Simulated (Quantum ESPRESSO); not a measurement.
# CaSe (Fm-3m): a volume series of phonon spectra, part 3 of 8

Which modes of CaSe drive its thermal expansion?

Measurements to reproduce:
- heat capacity C_P per formula unit 48.1 J/mol/K near room temperature (given in “High-Throughput Prediction of Finite-Temperature Properties using the Quasi-Harmonic Approximation”, 2016, arXiv:1603.06924)

Quantum ESPRESSO 7.5; DFT LDA, scalar-relativistic, plane waves, GBRV ultrasoft pseudopotentials.

So far. Step 2 (A first coarse run): The start is under -3.1 GPa at this level and looks like an insulator or semiconductor on this mesh. Step 3 (Relaxation): After the last step pw.x solved the final cell once more on a basis chosen for it, which moves the energy without moving the atoms.

The database entry behind the starting cell differs from later determinations by our own check (0.1 to 0.3 % short, probably kX units), so it need not match the best structure at ambient conditions.

## 4. Ground state at this cell

A tight ground state at this cell gives the energy of this member; its pressure is the stress at this cutoff, which can carry an offset from the finite basis.

Contents of scf.in:

```
 &control
    calculation='scf',
    prefix='x',
    outdir='./tmp',
    pseudo_dir='./pseudo',
    tprnfor=.true.,
    tstress=.true.,
 /
 &system
    ibrav=0,
    nat=2,
    ntyp=2,
    ecutwfc=40.0,
    ecutrho=240.0,
    occupations='fixed',
    nbnd=10,
 /
 &electrons
    conv_thr=1.0d-12,
    mixing_beta=0.7,
    electron_maxstep=100,
 /
ATOMIC_SPECIES
 Ca     40.0780  Ca.upf
 Se     78.9710  Se.upf
CELL_PARAMETERS angstrom
     0.000000000    2.895646382    2.895646382
     2.895646382    0.000000000    2.895646382
     2.895646382    2.895646382    0.000000000
ATOMIC_POSITIONS crystal
 Ca     0.000000000   0.000000000   0.000000000
 Se     0.500000000   0.500000000   0.500000000
K_POINTS automatic
 8 8 8 0 0 0
```

Command:

```
> OMP_NUM_THREADS=1 mpirun -n 4 pw.x -nk 4 -in scf.in > scf.out
```

Output:

```text
[banner, memory and clock lines left out]
Program PWSCF v.7.5

     Message from routine setup:
     using ibrav=0 with symmetry is DISCOURAGED, use correct ibrav instead

     G-vector sticks info

     bravais-lattice index     =            0
     lattice parameter (alat)  =       7.7385  a.u.
     unit-cell volume          =     327.6900 (a.u.)^3
     number of atoms/cell      =            2
     number of atomic types    =            2
     number of electrons       =        16.00
     number of Kohn-Sham states=           10
     kinetic-energy cutoff     =      40.0000  Ry
     charge density cutoff     =     240.0000  Ry
     scf convergence threshold =      1.0E-12
     mixing beta               =       0.7000
     number of iterations used =            8  plain     mixing
     Exchange-correlation= SLA  PZ   NOGX NOGC
                           (   1   1   0   0   0   0   0)

     celldm(1)=   7.738546  celldm(2)=   0.000000  celldm(3)=   0.000000
     celldm(4)=   0.000000  celldm(5)=   0.000000  celldm(6)=   0.000000

     crystal axes: (cart. coord. in units of alat)
               a(1) = (   0.000000   0.707107   0.707107 )
               a(2) = (   0.707107   0.000000   0.707107 )
               a(3) = (   0.707107   0.707107   0.000000 )

     reciprocal axes: (cart. coord. in units 2 pi/alat)
               b(1) = ( -0.707107  0.707107  0.707107 )
               b(2) = (  0.707107 -0.707107  0.707107 )
               b(3) = (  0.707107  0.707107 -0.707107 )

     PseudoPot. # 1 for Ca read from file:
     ./pseudo/Ca.upf
     Pseudo is Ultrasoft + core correction, Zval = 10.0
     Using radial grid of  845 points,  6 beta functions with:
                l(1) =   0
                l(2) =   0
                l(3) =   1
                l(4) =   1
                l(5) =   2
                l(6) =   2
     Q(r) pseudized with  8 coefficients,  rinner =    1.500   1.500   1.500
                                                       1.500   1.500

     PseudoPot. # 2 for Se read from file:
     ./pseudo/Se.upf
     Pseudo is Ultrasoft + core correction, Zval =  6.0
     Using radial grid of  877 points,  6 beta functions with:
                l(1) =   0
                l(2) =   0
                l(3) =   1
                l(4) =   1
                l(5) =   2
                l(6) =   2
     Q(r) pseudized with  8 coefficients,  rinner =    1.300   1.300   1.300
                                                       1.300   1.300

     atomic species   valence    mass     pseudopotential
     Ca               10.00    40.07800     Ca( 1.00)
     Se                6.00    78.97100     Se( 1.00)

     48 Sym. Ops., with inversion, found

   Cartesian axes

     site n.     atom                  positions (alat units)
         1        Ca     tau(   1) = (   0.0000000   0.0000000   0.0000000  )
         2        Se     tau(   2) = (   0.7071068   0.7071068   0.7071068  )

     number of k points=    29
                       cart. coord. in units 2pi/alat
        k(    1) = (   0.0000000   0.0000000   0.0000000), wk =   0.0039062
        k(    2) = (   0.0883883   0.0883883  -0.0883883), wk =   0.0312500
        k(    3) = (   0.1767767   0.1767767  -0.1767767), wk =   0.0312500
        k(    4) = (   0.2651650   0.2651650  -0.2651650), wk =   0.0312500
        k(    5) = (  -0.3535534  -0.3535534   0.3535534), wk =   0.0156250
        k(    6) = (   0.1767767   0.0000000   0.0000000), wk =   0.0234375
        k(    7) = (   0.2651650   0.0883883  -0.0883883), wk =   0.0937500
        k(    8) = (   0.3535534   0.1767767  -0.1767767), wk =   0.0937500
        k(    9) = (  -0.2651650  -0.4419417   0.4419417), wk =   0.0937500
        k(   10) = (  -0.1767767  -0.3535534   0.3535534), wk =   0.0937500
        k(   11) = (  -0.0883883  -0.2651650   0.2651650), wk =   0.0937500
        k(   12) = (   0.0000000  -0.1767767   0.1767767), wk =   0.0468750
        k(   13) = (   0.3535534   0.0000000   0.0000000), wk =   0.0234375
        k(   14) = (   0.4419417   0.0883883  -0.0883883), wk =   0.0937500
        k(   15) = (  -0.1767767  -0.5303301   0.5303301), wk =   0.0937500
        k(   16) = (  -0.0883883  -0.4419417   0.4419417), wk =   0.0937500
[...]
k(   22) = (   0.3535534   0.1767767   0.0000000), wk =   0.0937500
        k(   23) = (  -0.2651650  -0.4419417   0.6187184), wk =   0.1875000
        k(   24) = (  -0.1767767  -0.3535534   0.5303301), wk =   0.0937500
        k(   25) = (  -0.1767767  -0.5303301   0.7071068), wk =   0.0937500
        k(   26) = (  -0.0883883  -0.4419417   0.6187184), wk =   0.1875000
        k(   27) = (   0.0000000  -0.3535534   0.5303301), wk =   0.0937500
        k(   28) = (  -0.7071068   0.1767767  -0.0000000), wk =   0.0468750
        k(   29) = (  -0.7071068   0.3535534   0.0000000), wk =   0.0234375

     Dense  grid:    20539 G-vectors     FFT dimensions: (  40,  40,  40)

     Smooth grid:    11191 G-vectors     FFT dimensions: (  32,  32,  32)

     Initial potential from superposition of free atoms

     starting charge      15.9952, renormalised to      16.0000
     Starting wfcs are   14 randomized atomic wfcs

     per-process dynamical memory:    33.3 Mb

     Self-consistent Calculation

     iteration #  1     ecut=    40.00 Ry     beta= 0.70
     Davidson diagonalization with overlap
     ethr =  1.00E-02,  avg # of iterations =  2.1

     Threshold (ethr) on eigenvalues was too large:
     Diagonalizing with lowered threshold

     Davidson diagonalization with overlap
     ethr =  2.72E-04,  avg # of iterations =  2.3

     total energy              =    -118.39623201 Ry
     estimated scf accuracy    <       0.03940352 Ry

     iteration #  2     ecut=    40.00 Ry     beta= 0.70
     Davidson diagonalization with overlap
     ethr =  2.46E-04,  avg # of iterations =  2.5

     total energy              =    -118.40450813 Ry
     estimated scf accuracy    <       0.00811832 Ry

     iteration #  3     ecut=    40.00 Ry     beta= 0.70
     Davidson diagonalization with overlap
     ethr =  5.07E-05,  avg # of iterations =  3.0

     total energy              =    -118.40635251 Ry
     estimated scf accuracy    <       0.00024228 Ry

     iteration #  4     ecut=    40.00 Ry     beta= 0.70
     Davidson diagonalization with overlap
     ethr =  1.51E-06,  avg # of iterations =  7.0

     total energy              =    -118.40637917 Ry
     estimated scf accuracy    <       0.00003390 Ry

     iteration #  5     ecut=    40.00 Ry     beta= 0.70
     Davidson diagonalization with overlap
     ethr =  2.12E-07,  avg # of iterations =  3.4

     total energy              =    -118.40638920 Ry
     estimated scf accuracy    <       0.00000036 Ry

     iteration #  6     ecut=    40.00 Ry     beta= 0.70
     Davidson diagonalization with overlap
     ethr =  2.27E-09,  avg # of iterations =  8.5

     total energy              =    -118.40639131 Ry
     estimated scf accuracy    <       0.00000027 Ry

     iteration #  7     ecut=    40.00 Ry     beta= 0.70
     Davidson diagonalization with overlap
     ethr =  1.66E-09,  avg # of iterations =  2.5

     total energy              =    -118.40639140 Ry
     estimated scf accuracy    <       0.00000002 Ry

     iteration #  8     ecut=    40.00 Ry     beta= 0.70
     Davidson diagonalization with overlap
     ethr =  9.71E-11,  avg # of iterations =  4.7

     total energy              =    -118.40639140 Ry
     estimated scf accuracy    <          6.5E-09 Ry

     iteration #  9     ecut=    40.00 Ry     beta= 0.70
     Davidson diagonalization with overlap
     ethr =  4.09E-11,  avg # of iterations =  2.2

     total energy              =    -118.40639140 Ry
     estimated scf accuracy    <          8.6E-11 Ry

     iteration # 10     ecut=    40.00 Ry     beta= 0.70
     Davidson diagonalization with overlap
     ethr =  5.39E-13,  avg # of iterations =  9.2

     total energy              =    -118.40639140 Ry
     estimated scf accuracy    <          3.1E-11 Ry

     iteration # 11     ecut=    40.00 Ry     beta= 0.70
     Davidson diagonalization with overlap
     ethr =  1.95E-13,  avg # of iterations =  1.4

     total energy              =    -118.40639140 Ry
     estimated scf accuracy    <          1.1E-11 Ry

     iteration # 12     ecut=    40.00 Ry     beta= 0.70
     Davidson diagonalization with overlap
     ethr =  1.00E-13,  avg # of iterations =  2.6

     End of self-consistent calculation

          k = 0.0000 0.0000 0.0000 (  1411 PWs)   bands (ev):

   -32.7404 -13.9867 -13.9867 -13.9867  -5.6538   6.4419   6.4419   6.4419
     9.8801   9.9600

          k = 0.0884 0.0884-0.0884 (  1411 PWs)   bands (ev):

   -32.7388 -14.0116 -13.9882 -13.9882  -5.5436   5.5951   6.1586   6.1586
     9.9326  10.1932

          k = 0.1768 0.1768-0.1768 (  1396 PWs)   bands (ev):

   -32.7352 -14.0704 -13.9919 -13.9919  -5.2635   4.2485   5.6311   5.6311
    10.0415  10.7578

          k = 0.2652 0.2652-0.2652 (  1410 PWs)   bands (ev):

   -32.7315 -14.1277 -13.9955 -13.9955  -4.9579   3.2302   5.2233   5.2233
    10.4506  11.5011

          k =-0.3536-0.3536 0.3536 (  1404 PWs)   bands (ev):

   -32.7300 -14.1510 -13.9970 -13.9970  -4.8216   2.8510   5.0760   5.0760
    10.9116  11.9382

          k = 0.1768 0.0000 0.0000 (  1411 PWs)   bands (ev):

   -32.7383 -14.0097 -13.9933 -13.9933  -5.5144   5.3382   6.1773   6.1773
     9.5909  10.3913

          k = 0.2652 0.0884-0.0884 (  1390 PWs)   bands (ev):

   -32.7354 -14.0519 -13.9996 -13.9962  -5.3106   4.4421   5.6899   5.8151
     9.5725  10.7643

          k = 0.3536 0.1768-0.1768 (  1397 PWs)   bands (ev):

   -32.7317 -14.1055 -14.0033 -14.0018  -5.0347   3.5637   5.1521   5.3882
     9.9569  11.4511

          k =-0.2652-0.4419 0.4419 (  1409 PWs)   bands (ev):

   -32.7295 -14.1374 -14.0090 -14.0022  -4.8495   3.0638   4.9014   5.1242
    10.6483  11.8926

          k =-0.1768-0.3536 0.3536 (  1407 PWs)   bands (ev):

   -32.7300 -14.1305 -14.0130 -13.9971  -4.8843   3.1589   4.9718   5.1120
    10.7807  11.5382

          k =-0.0884-0.2652 0.2652 (  1395 PWs)   bands (ev):

   -32.7329 -14.0896 -14.0106 -13.9909  -5.1139   3.8193   5.3326   5.3559
    10.3754  10.8262

          k = 0.0000-0.1768 0.1768 (  1392 PWs)   bands (ev):

   -32.7366 -14.0400 -14.0005 -13.9872  -5.3842   4.7848   5.7769   5.8624
    10.2160  10.3136

          k = 0.3536 0.0000 0.0000 (  1387 PWs)   bands (ev):

   -32.7335 -14.0563 -14.0095 -14.0095  -5.2318   4.1211   5.7653   5.7653
     8.8911  10.9809

          k = 0.4419 0.0884-0.0884 (  1398 PWs)   bands (ev):

   -32.7305 -14.0860 -14.0187 -14.0158  -5.0701   3.7580   5.2840   5.5157
     8.9915  11.4531

          k =-0.1768-0.5303 0.5303 (  1406 PWs)   bands (ev):

   -32.7283 -14.1077 -14.0343 -14.0148  -4.9152   3.5562   4.6711   5.2470
[...]
k =-0.0884-0.4419 0.4419 (  1404 PWs)   bands (ev):

   -32.7281 -14.1089 -14.0474 -14.0071  -4.8612   3.4868   4.4678   5.1058
[...]
k = 0.0000-0.3536 0.3536 (  1388 PWs)   bands (ev):

[...]
k = 0.5303-0.0000 0.0000 (  1395 PWs)   bands (ev):

[...]
k =-0.0884-0.6187 0.6187 (  1394 PWs)   bands (ev):

[...]
k = 0.0000-0.5303 0.5303 (  1408 PWs)   bands (ev):

[...]
k =-0.7071 0.0000 0.0000 (  1388 PWs)   bands (ev):

[...]
k = 0.3536 0.1768 0.0000 (  1395 PWs)   bands (ev):

   -32.7324 -14.0787 -14.0179 -13.9987  -5.1276   3.9054   5.3715   5.4165
     9.6675  11.1363

          k =-0.2652-0.4419 0.6187 (  1400 PWs)   bands (ev):

   -32.7295 -14.1071 -14.0299 -14.0054  -4.9363   3.5022   4.8489   5.1517
    10.1890  11.6715

          k =-0.1768-0.3536 0.5303 (  1408 PWs)   bands (ev):

   -32.7283 -14.1194 -14.0323 -14.0099  -4.8541   3.3490   4.6405   5.0531
    10.8416  11.1291

          k =-0.1768-0.5303 0.7071 (  1387 PWs)   bands (ev):

   -32.7283 -14.0941 -14.0354 -14.0225  -4.9746   3.7112   5.0566   5.1471
     9.2037  11.5409

          k =-0.0884-0.4419 0.6187 (  1402 PWs)   bands (ev):

   -32.7271 -14.0904 -14.0549 -14.0262  -4.8952   3.8558   4.4423   4.9841
     9.9471  11.5485

          k = 0.0000-0.3536 0.5303 (  1400 PWs)   bands (ev):

   -32.7276 -14.0922 -14.0588 -14.0167  -4.8783   3.7365   4.4082   4.9798
    10.8670  10.9207

          k =-0.7071 0.1768-0.0000 (  1400 PWs)   bands (ev):

   -32.7266 -14.0919 -14.0427 -14.0379  -4.9468   3.8685   4.9558   4.9770
     9.0382  11.5978

          k =-0.7071 0.3536 0.0000 (  1424 PWs)   bands (ev):

   -32.7266 -14.0673 -14.0673 -14.0432  -4.8872   4.2860   4.2860   4.5868
    10.7483  10.7483

     highest occupied, lowest unoccupied level (ev):     6.4419    8.1476

!    total energy              =    -118.40639140 Ry
     estimated scf accuracy    <          3.5E-13 Ry

     The total energy is the sum of the following terms:
     one-electron contribution =     -27.07537684 Ry
     hartree contribution      =      18.79691345 Ry
     xc contribution           =     -41.20320797 Ry
     ewald contribution        =     -68.92472005 Ry

     convergence has been achieved in  12 iterations

     Forces acting on atoms (cartesian axes, Ry/au):

     atom    1 type  1   force =     0.00000000   -0.00000000   -0.00000000
     atom    2 type  2   force =     0.00000000   -0.00000000    0.00000000

     Total force =     0.000000     Total SCF correction =     0.000000

     Computing stress (Cartesian axis) and pressure

          total   stress  (Ry/bohr**3)                   (kbar)     P=       -0.05
  -0.00000032   0.00000000   0.00000000           -0.05        0.00        0.00
   0.00000000  -0.00000032   0.00000000            0.00       -0.05        0.00
   0.00000000   0.00000000  -0.00000032            0.00        0.00       -0.05

     XML data file, charge density, pseudopotentials, collected wavefunctions
```

The job ended after 4.4 s (4 MPI ranks of Arm Neoverse V1, shared host; 17 s of CPU time).

On a basis chosen for the relaxed cell the pressure is -0.005 GPa, small enough for phonons.

[end of part 3 of 8]

[Logs are printed without paths, hosts, clocks, repeated set-up lines and the standing remarks that a program may print on its own settings, such as how far it seeks lower states.]

[Hosts, paths, dates, database ids (printed as entryN), source tags and the programs' standing remarks are cut or masked in the printed files.]

[A step with changed settings may run another functional than the one named; its input shows which.]

[Of the runs on displaced cells, only some may be shown.]
